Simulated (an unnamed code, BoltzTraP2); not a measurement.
# Strain and the band edges of NaHF2

What does a small strain do to the gap and valleys of NaHF2? The cell was relaxed beforehand at this level; its volume lies 0.1 % over that of the starting entry.

Main program and level: unnamed code; DFT PBEsol, scalar-relativistic, plane waves, PAW.

## 1. Starting point

It takes space group R-3m (No. 166, trigonal). Conventional cell: a = 3.477 Å, b = 3.477 Å, c = 13.740 Å, α = 90.00°, β = 90.00°, γ = 120.00°. Na has 6 F at 2.31 Å nearest. H has 2 F at 1.14 Å nearest. Nearest to F lie 1 H at 1.14 Å and 3 Na at 2.31 Å. Farther neighbours and most contacts between anions are not listed.

## 2. Tight relaxation

The runs that follow take small differences, which need a base closer to rest than an ordinary relaxation gives.

input.yaml reads:

```yaml
crystal:
  lattice:
    - [1.7385101019, 1.0037291088, 4.5798708014]
    - [-1.7385101019, 1.0037291088, 4.5798708014]
    - [0.0, -2.0074587171, 4.5798706919]
  atoms:
    - { symbol: Na, position: [1.0, 0.0, 0.0] }
    - { symbol: H, position: [0.5, 0.5, 0.5] }
    - { symbol: F, position: [0.4168751171, 0.4168751171, 0.4168751171] }
    - { symbol: F, position: [0.5831248829, 0.5831248829, 0.5831248829] }
kpoints:
  mp_grid: { grid: [9, 9, 9] }
hamiltonian:
  xc: pbesol
scf:
  occupations: { method: fixed }
output:
  forces: true
  stress: true
  eigenvalues: true
relax:
  adjacent_minimum: "off"
  f_tol: 0.001
  max_steps: 60
  cell: { stress_tol: 0.01 }
```

Launch:

```console
> dft run input.yaml --threads 2 --pin off --max-ram 5120MiB --backend cpu --events-out ev --progress --plain --runs-dir out
```

Numbers of over 12 decimals in the logs are rounded to 6 here.

The program printed:

```text
[...]
cell:  # Å, volume = 47.9626 Å³
    - [1.739325, 1.004200, 4.576678]
    - [-1.739325, 1.004200, 4.576678]
    - [0, -2.008400, 4.576678]
  atoms:
    - { symbol: Na, position: [1.000000, 0.0, 5.551115123125783e-17] }
    - { symbol: H, position: [0.500000, 0.500000, 0.500000] }
    - { symbol: F, position: [0.416821, 0.416821, 0.416821] }
    - { symbol: F, position: [0.583179, 0.583179, 0.583179] }
[key lines of the parts left out:]
SCF converged after 6 iterations
Free energy (F): -3095.907041 eV
Fermi energy:    -1.779907 eV
P = ⅓ Tr σ = 0.0045 GPa (0.045 kbar)
```

The job ended after 11 s (2 threads of Arm Neoverse N1, shared host; peak memory 0.35 GiB).

The steps of the relaxation:

| step | energy less that of the first step (eV) | largest force component (eV/Å) | pressure (GPa) | volume (Å³) |
| --- | --- | --- | --- | --- |
| 1 | 0.0000 | 0.0006 | 0.00 | 47.95 |
| 2 | 0.0000 | 0.0001 | 0.00 | 47.96 |
| 3 | 0.0001 | 0.0003 | 0.00 | 47.96 |
| 4* | 0.0000 | 0.0002 | 0.00 | 47.96 |

Relaxation steps marked * repeat the geometry before them on a plane-wave basis chosen anew for their cell, so energy and pressure can jump there.

The run keeps the 12 symmetry operations that it works with, so distortions that break them were not tested.

| conventional cell, symmetrised | before | after | change |
| --- | --- | --- | --- |
| a (Å) | 3.477 | 3.479 | +0.0 % |
| b (Å) | 3.477 | 3.479 | +0.0 % |
| c (Å) | 13.740 | 13.730 | -0.1 % |
| volume (Å³/atom) | 11.99 | 11.99 | +0.0 % |

Final coordinates:

```cif
data_structure
_symmetry_space_group_name_H-M 'P 1'
_symmetry_Int_Tables_number 1
_cell_length_a 4.9980
_cell_length_b 4.9980
_cell_length_c 4.9980
_cell_angle_alpha 40.731
_cell_angle_beta 40.731
_cell_angle_gamma 40.731
_cell_volume 47.96
loop_
_atom_site_label
_atom_site_type_symbol
_atom_site_fract_x
_atom_site_fract_y
_atom_site_fract_z
_atom_site_occupancy
Na1 Na 0.00000 0.00000 0.00000 1
H2 H 0.50000 0.50000 0.50000 1
F3 F 0.41682 0.41682 0.41682 1
F4 F 0.58318 0.58318 0.58318 1
```

Numbers from this step:

| Item | Value |
| --- | --- |
| free energy | -3095.9070 eV |
| pressure | 0.004549 GPa |
| energy per atom | -773.9768 eV |
| volume per atom | 11.99 Å³ |
| VBM k | 0.4444, 0.4444, 0.4444 |
| CBM k | 0, 0, 0 |
| gap on the ground-state mesh | 6.907 eV |
| direct gap on the ground-state mesh | 7.065 eV |

The cell grew by 0.0 % in volume.

## 3. Curvature at the band edges

Central differences along 13 directions give the curvature at each extremum. Two step lengths are used, which the caption names.

input.yaml reads:

```yaml
crystal:
  lattice:
    - [1.7393253701, 1.0041998042, 4.5766780747]
    - [-1.7393253701, 1.0041998042, 4.5766780747]
    - [0.0, -2.0084001077, 4.5766779652]
  atoms:
    - { symbol: Na, position: [1.0, 0.0, 0.0] }
    - { symbol: H, position: [0.5, 0.5, 0.5] }
    - { symbol: F, position: [0.4168208586, 0.4168208586, 0.4168208586] }
    - { symbol: F, position: [0.5831791414, 0.5831791414, 0.5831791414] }
kpoints:
  mp_grid: { grid: [9, 9, 9] }
hamiltonian:
  xc: pbesol
scf:
  occupations: { method: gaussian, width: 0.01 }
  n_extra_bands: 10
output:
  eigenvalues: true
  eigenstates:
    kpoints:
      - [0.0, 0.0, 0.0]
      - [0.002214578, -0.002214578, 0.0]
      - [0.001278587, 0.001278587, -0.002557174]
      - [0.005827208, 0.005827208, 0.005827207]
      - [0.00247004, -0.000661846, -0.001808195]
      - [0.000661846, -0.00247004, 0.001808195]
      - [0.005686401, 0.002554515, 0.004120458]
      - [-0.002554515, -0.005686401, -0.004120458]
      [... 151 more points cut here ...]
checkpoint:
  read: start.run
  write: ck
  compress: false
  write_wavefunctions: false
  write_every: 100000
```

The program printed:

```text
Warning: checkpoint.read: basis.xc_grid differs: saved 2, current 1 (points along each axis for each point of the dense box; where the key is left out runs that use forces, runs that use the stress, dielectric runs by a finite field, finite-displacement phonons, runs of phonons.displacement_patterns under a GGA or a meta-GGA, phonons by method: dfpt, dielectric runs by the response, runs on support functions, runs on [...]
[...]
--- Band table (eV; the first three rows and the last of 85) ---
  k-point 0: bands = [... 8 lower, -2.2740, -2.0132, -2.0132, -1.9373, 5.1273, 11.4432, 12.6866, 15.6686, ... 6 higher]
  k-point 1: bands = [... 8 lower, -2.2928, -2.0964, -2.0238, -1.9070, 5.4584, 11.5328, 12.8267, 15.4679, ... 6 higher]
  k-point 2: bands = [... 8 lower, -2.3406, -2.2032, -2.0509, -1.9348, 6.3383, 11.7166, 13.2142, 14.0302, ... 6 higher]
  k-point 84: bands = [... 8 lower, -2.5672, -2.5034, -1.8368, -1.7933, 7.1173, 8.2845, 14.2976, 15.7409, ... 6 higher]
[key lines of the parts left out:]
SCF converged after 2 iterations
Free energy (F): -3095.907174 eV
Fermi energy:    1.673732 eV
```

Elapsed: 5.9 s, on 2 threads; peak memory 0.33 GiB.

Numbers from this step:

* free energy: -3095.9072 eV
* gap: 6.902 eV
* least direct gap at the extrema: 7.065 eV

Principal masses from central differences at 0.008 and 0.03 1/Å; none where several bands meet, where no mass tensor could be fitted or where the gap at the point is too small for a parabola. Band extrema:

| band | point | k1 | k2 | k3 | valleys in the zone | degeneracy | E - E_VBM (eV) | direct gap there (eV) | m1 (m_e) | m2 (m_e) | m3 (m_e) | DOS mass of one valley (m_e) | conductivity mass (m_e) | non-parabolicity (1/eV) |
| --- | --- | --- | --- | --- | --- | --- | --- | --- | --- | --- | --- | --- | --- | --- |
| conduction | Γ | 0 | 0 | 0 | 1 | 1 | 6.902 | 7.065 | 0.607 | 0.627 | 0.627 | 0.621 | 0.621 | - |
| valence | T | -0.5 | -0.5 | -0.5 | 1 | 2 | 0 | 8.669 | - | - | - | - | - | - |
| valence | Γ-S_0 0.30 | 0 | 0.1037 | -0.1037 | 6 | 1 | -0.1122 | 7.802 | 0.984 | 6.5 | 20.9 | 5.11 | 2.46 | - |

The refined gap is 6.902 eV, 5 meV under the value on the ground-state mesh, which misses an extremum.

## 4. Strained cell: uniform, +0.5 %

Uniform scaling of the cell gives the volume potentials and the stiffness against it.

The cell differs from the one that the last finished run ended in (a 4.998 → 5.023 Å, b 4.998 → 5.023 Å, c 4.998 → 5.023 Å).

input.yaml reads:

```yaml
crystal:
  lattice:
    - [1.7480219969, 1.0092208032, 4.5995614651]
    - [-1.7480219969, 1.0092208032, 4.5995614651]
    - [0.0, -2.0184421082, 4.599561355]
  atoms:
    - { symbol: Na, position: [1.0, 0.0, 0.0] }
    - { symbol: H, position: [0.5, 0.5, 0.5] }
    - { symbol: F, position: [0.4168208586, 0.4168208586, 0.4168208586] }
    - { symbol: F, position: [0.5831791414, 0.5831791414, 0.5831791414] }
kpoints:
  mp_grid: { grid: [6, 6, 6] }
hamiltonian:
  xc: pbesol
scf:
  occupations: { method: gaussian, width: 0.01 }
  n_extra_bands: 8
output:
  forces: true
  stress: true
  eigenvalues: true
  eigenstates: { kpoints: [[0.0, 0.0, 0.0], [0.5, 0.5, 0.5]] }
  write_potential: true
  volumetric_format: npy
relax:
  adjacent_minimum: "off"
  f_tol: 0.002
  max_steps: 30
```

The program printed:

```text
[...]
--- Relaxed structure (4 steps of the walk, 4 accepted, 0 SCFs on fresh bases) ---
  F+E_penalty+E_count = -3095.90576540 eV   max|allowed force component| = 3.356e-4 eV/Å
  atoms:
    - { symbol: Na, position: [1.0, 0.0, 0.0] }
    - { symbol: H, position: [0.500000, 0.500000, 0.5] }
    - { symbol: F, position: [0.417116, 0.417116, 0.417116] }
    - { symbol: F, position: [0.582884, 0.582884, 0.582884] }
[key lines of the parts left out:]
SCF converged after 2 iterations
Free energy (F): -3095.905765 eV
Fermi energy:    1.565158 eV
P = ⅓ Tr σ = -0.5157 GPa (-5.157 kbar)
```

Run time: 5.1 s. Hardware: 2 threads; peak memory 0.3 GiB.

Hardly anything moved in the relaxation; the energy changed by under 0.2 meV an atom.

From the run's Fermi level; bands 1 to 12 are filled. Levels at the listed points:

| k1 | k2 | k3 | band 10 (eV) | band 11 (eV) | band 12 (eV) | band 13 (eV) | band 14 (eV) | band 15 (eV) |
| --- | --- | --- | --- | --- | --- | --- | --- | --- |
| 0 | 0 | 0 | -3.655 | -3.655 | -3.595 | 3.428 | 9.707 | 10.9 |
| 0.5 | 0.5 | 0.5 | -4.133 | -3.428 | -3.428 | 5.206 | 6.26 | 12.74 |

The pressure is -0.52 GPa.

## 5. Strained cell: uniform, -0.5 %

The opposite sign, so that central differences cancel the even orders.

The cell differs from the one that the last finished run ended in (a 5.023 → 4.973 Å, b 5.023 → 4.973 Å, c 5.023 → 4.973 Å).

Edit input.yaml of step 4 so:

```diff
@@ -2,5 +2,5 @@
   lattice:
-    - [1.7480219969, 1.0092208032, 4.5995614651]
-    - [-1.7480219969, 1.0092208032, 4.5995614651]
-    - [0.0, -2.0184421082, 4.599561355]
+    - [1.7306287432, 0.9991788052, 4.5537946843]
+    - [-1.7306287432, 0.9991788052, 4.5537946843]
+    - [0.0, -1.9983581071, 4.5537945753]
   atoms:
```

The program printed:

```text
[...]
Crystal: 4 atoms, lattice volume = 47.247 Å³
Basis set: ecut = 420 eV, 939 PW (Γ), FFT grids on a1−a2, a2, −a2+a3, exchange–correlation on 48×72×48 points (8 copies of the dense FFT grid, shifted against one another)
Bands: 20, of which v1, the nominal top of the filled ones, is band 12 counted from 1 (11 counted from 0)
Symmetry: 12 space group operations
[...]
--- Relaxed structure (4 steps of the walk, 4 accepted, 0 SCFs on fresh bases) ---
  F+E_penalty+E_count = -3095.90566781 eV   max|allowed force component| = 4.797e-4 eV/Å
  atoms:
    - { symbol: Na, position: [1.0, 0.0, 5.551115123125783e-17] }
    - { symbol: H, position: [0.500000, 0.500000, 0.5] }
    - { symbol: F, position: [0.416532, 0.416532, 0.416532] }
    - { symbol: F, position: [0.583468, 0.583468, 0.583468] }
[key lines of the parts left out:]
SCF converged after 2 iterations
Free energy (F): -3095.905668 eV
Fermi energy:    1.789904 eV
P = ⅓ Tr σ = 0.5662 GPa (5.662 kbar)
```

Run time: 5 s. Hardware: 2 threads; peak memory 0.3 GiB; 9.5 s of CPU time.

Hardly anything moved in the relaxation; the energy changed by under 0.2 meV an atom.

From the run's Fermi level; bands 1 to 12 are filled. Levels at the listed points:

| k1 | k2 | k3 | band 10 (eV) | band 11 (eV) | band 12 (eV) | band 13 (eV) | band 14 (eV) | band 15 (eV) |
| --- | --- | --- | --- | --- | --- | --- | --- | --- |
| 0 | 0 | 0 | -3.724 | -3.724 | -3.632 | 3.475 | 9.827 | 11.12 |
| 0.5 | 0.5 | 0.5 | -4.204 | -3.475 | -3.475 | 5.23 | 6.441 | 12.8 |

The pressure is 0.57 GPa.

## 6. Strained cell: along x, +0.5 %

A stretch along x gives the potentials and stresses for that axis.

Edit input.yaml of step 5 so:

```diff
@@ -2,5 +2,5 @@
   lattice:
-    - [1.7306287432, 0.9991788052, 4.5537946843]
-    - [-1.7306287432, 0.9991788052, 4.5537946843]
-    - [0.0, -1.9983581071, 4.5537945753]
+    - [1.7480219969, 1.0041998042, 4.5766780747]
+    - [-1.7480219969, 1.0041998042, 4.5766780747]
+    - [0.0, -2.0084001077, 4.5766779652]
   atoms:
```

The program printed:

```text
[...]
Crystal: 4 atoms, lattice volume = 48.202 Å³
Basis set: ecut = 420 eV, 961 PW (Γ), FFT grids on a1−a2, a2, −a2+a3, exchange–correlation on 48×72×48 points (8 copies of the dense FFT grid, shifted against one another)
Bands: 20, of which v1, the nominal top of the filled ones, is band 12 counted from 1 (11 counted from 0)
Symmetry: 4 space group operations
[...]
--- Relaxed structure (3 steps of the walk, 3 accepted, 0 SCFs on fresh bases) ---
  F+E_penalty+E_count = -3095.90672957 eV   max|allowed force component| = 1.277e-3 eV/Å
  atoms:
    - { symbol: Na, position: [1.0, 5.551115123125783e-17, 5.551115123125783e-17] }
    - { symbol: H, position: [0.500000, 0.500000, 0.5] }
    - { symbol: F, position: [0.417132, 0.417132, 0.416118] }
    - { symbol: F, position: [0.582868, 0.582868, 0.583882] }
[key lines of the parts left out:]
SCF converged after 5 iterations
Free energy (F): -3095.906730 eV
Fermi energy:    1.640642 eV
P = ⅓ Tr σ = -0.1450 GPa (-1.450 kbar)
```

Run time: 7.7 s. Hardware: 2 threads; peak memory 0.34 GiB.

Hardly anything moved in the relaxation; the energy changed by under 0.2 meV an atom.

From the run's Fermi level; bands 1 to 12 are filled. Levels at the listed points:

| k1 | k2 | k3 | band 10 (eV) | band 11 (eV) | band 12 (eV) | band 13 (eV) | band 14 (eV) | band 15 (eV) |
| --- | --- | --- | --- | --- | --- | --- | --- | --- |
| 0 | 0 | 0 | -3.685 | -3.68 | -3.605 | 3.442 | 9.757 | 11 |
| 0.5 | 0.5 | 0.5 | -4.159 | -3.448 | -3.442 | 5.21 | 6.332 | 12.76 |

## 7. Strained cell: along x, -0.5 %

The opposite sign, so that central differences cancel the even orders.

Edit input.yaml of step 6 so:

```diff
@@ -2,4 +2,4 @@
   lattice:
-    - [1.7480219969, 1.0041998042, 4.5766780747]
-    - [-1.7480219969, 1.0041998042, 4.5766780747]
+    - [1.7306287432, 1.0041998042, 4.5766780747]
+    - [-1.7306287432, 1.0041998042, 4.5766780747]
     - [0.0, -2.0084001077, 4.5766779652]
```

The program printed:

```text
[...]
Crystal: 4 atoms, lattice volume = 47.723 Å³
Basis set: ecut = 420 eV, 945 PW (Γ), FFT grids on a1−a2, a2, −a2+a3, exchange–correlation on 48×72×48 points (8 copies of the dense FFT grid, shifted against one another)
Bands: 20, of which v1, the nominal top of the filled ones, is band 12 counted from 1 (11 counted from 0)
Symmetry: 4 space group operations
[...]
--- Relaxed structure (3 steps of the walk, 3 accepted, 0 SCFs on fresh bases) ---
  F+E_penalty+E_count = -3095.90668925 eV   max|allowed force component| = 1.325e-3 eV/Å
  atoms:
    - { symbol: Na, position: [1.0, -5.551115123125783e-17, 0.0] }
    - { symbol: H, position: [0.5, 0.5, 0.5] }
    - { symbol: F, position: [0.416494, 0.416494, 0.417559] }
    - { symbol: F, position: [0.583506, 0.583506, 0.582441] }
[key lines of the parts left out:]
SCF converged after 5 iterations
Free energy (F): -3095.906689 eV
Fermi energy:    1.715587 eV
P = ⅓ Tr σ = 0.1519 GPa (1.519 kbar)
```

Run time: 7.7 s. Hardware: 2 threads; peak memory 0.34 GiB; 15 s of CPU time.

No atom moved by 0.005 Å in the relaxation.

From the run's Fermi level; bands 1 to 12 are filled. Levels at the listed points:

| k1 | k2 | k3 | band 10 (eV) | band 11 (eV) | band 12 (eV) | band 13 (eV) | band 14 (eV) | band 15 (eV) |
| --- | --- | --- | --- | --- | --- | --- | --- | --- |
| 0 | 0 | 0 | -3.702 | -3.697 | -3.625 | 3.457 | 9.773 | 11.01 |
| 0.5 | 0.5 | 0.5 | -4.175 | -3.464 | -3.457 | 5.222 | 6.363 | 12.78 |

(Continued in part 2 of 2.)

[Launcher and loader lines and one remark on files are left out of these logs.]

[Logs are printed without paths, hosts, clocks, repeated set-up lines and the standing remarks that a program may print on its own settings, such as how far it seeks lower states.]

[Hosts, paths, dates, database ids (printed as entryN), source tags and the programs' standing remarks are cut or masked in the printed files.]
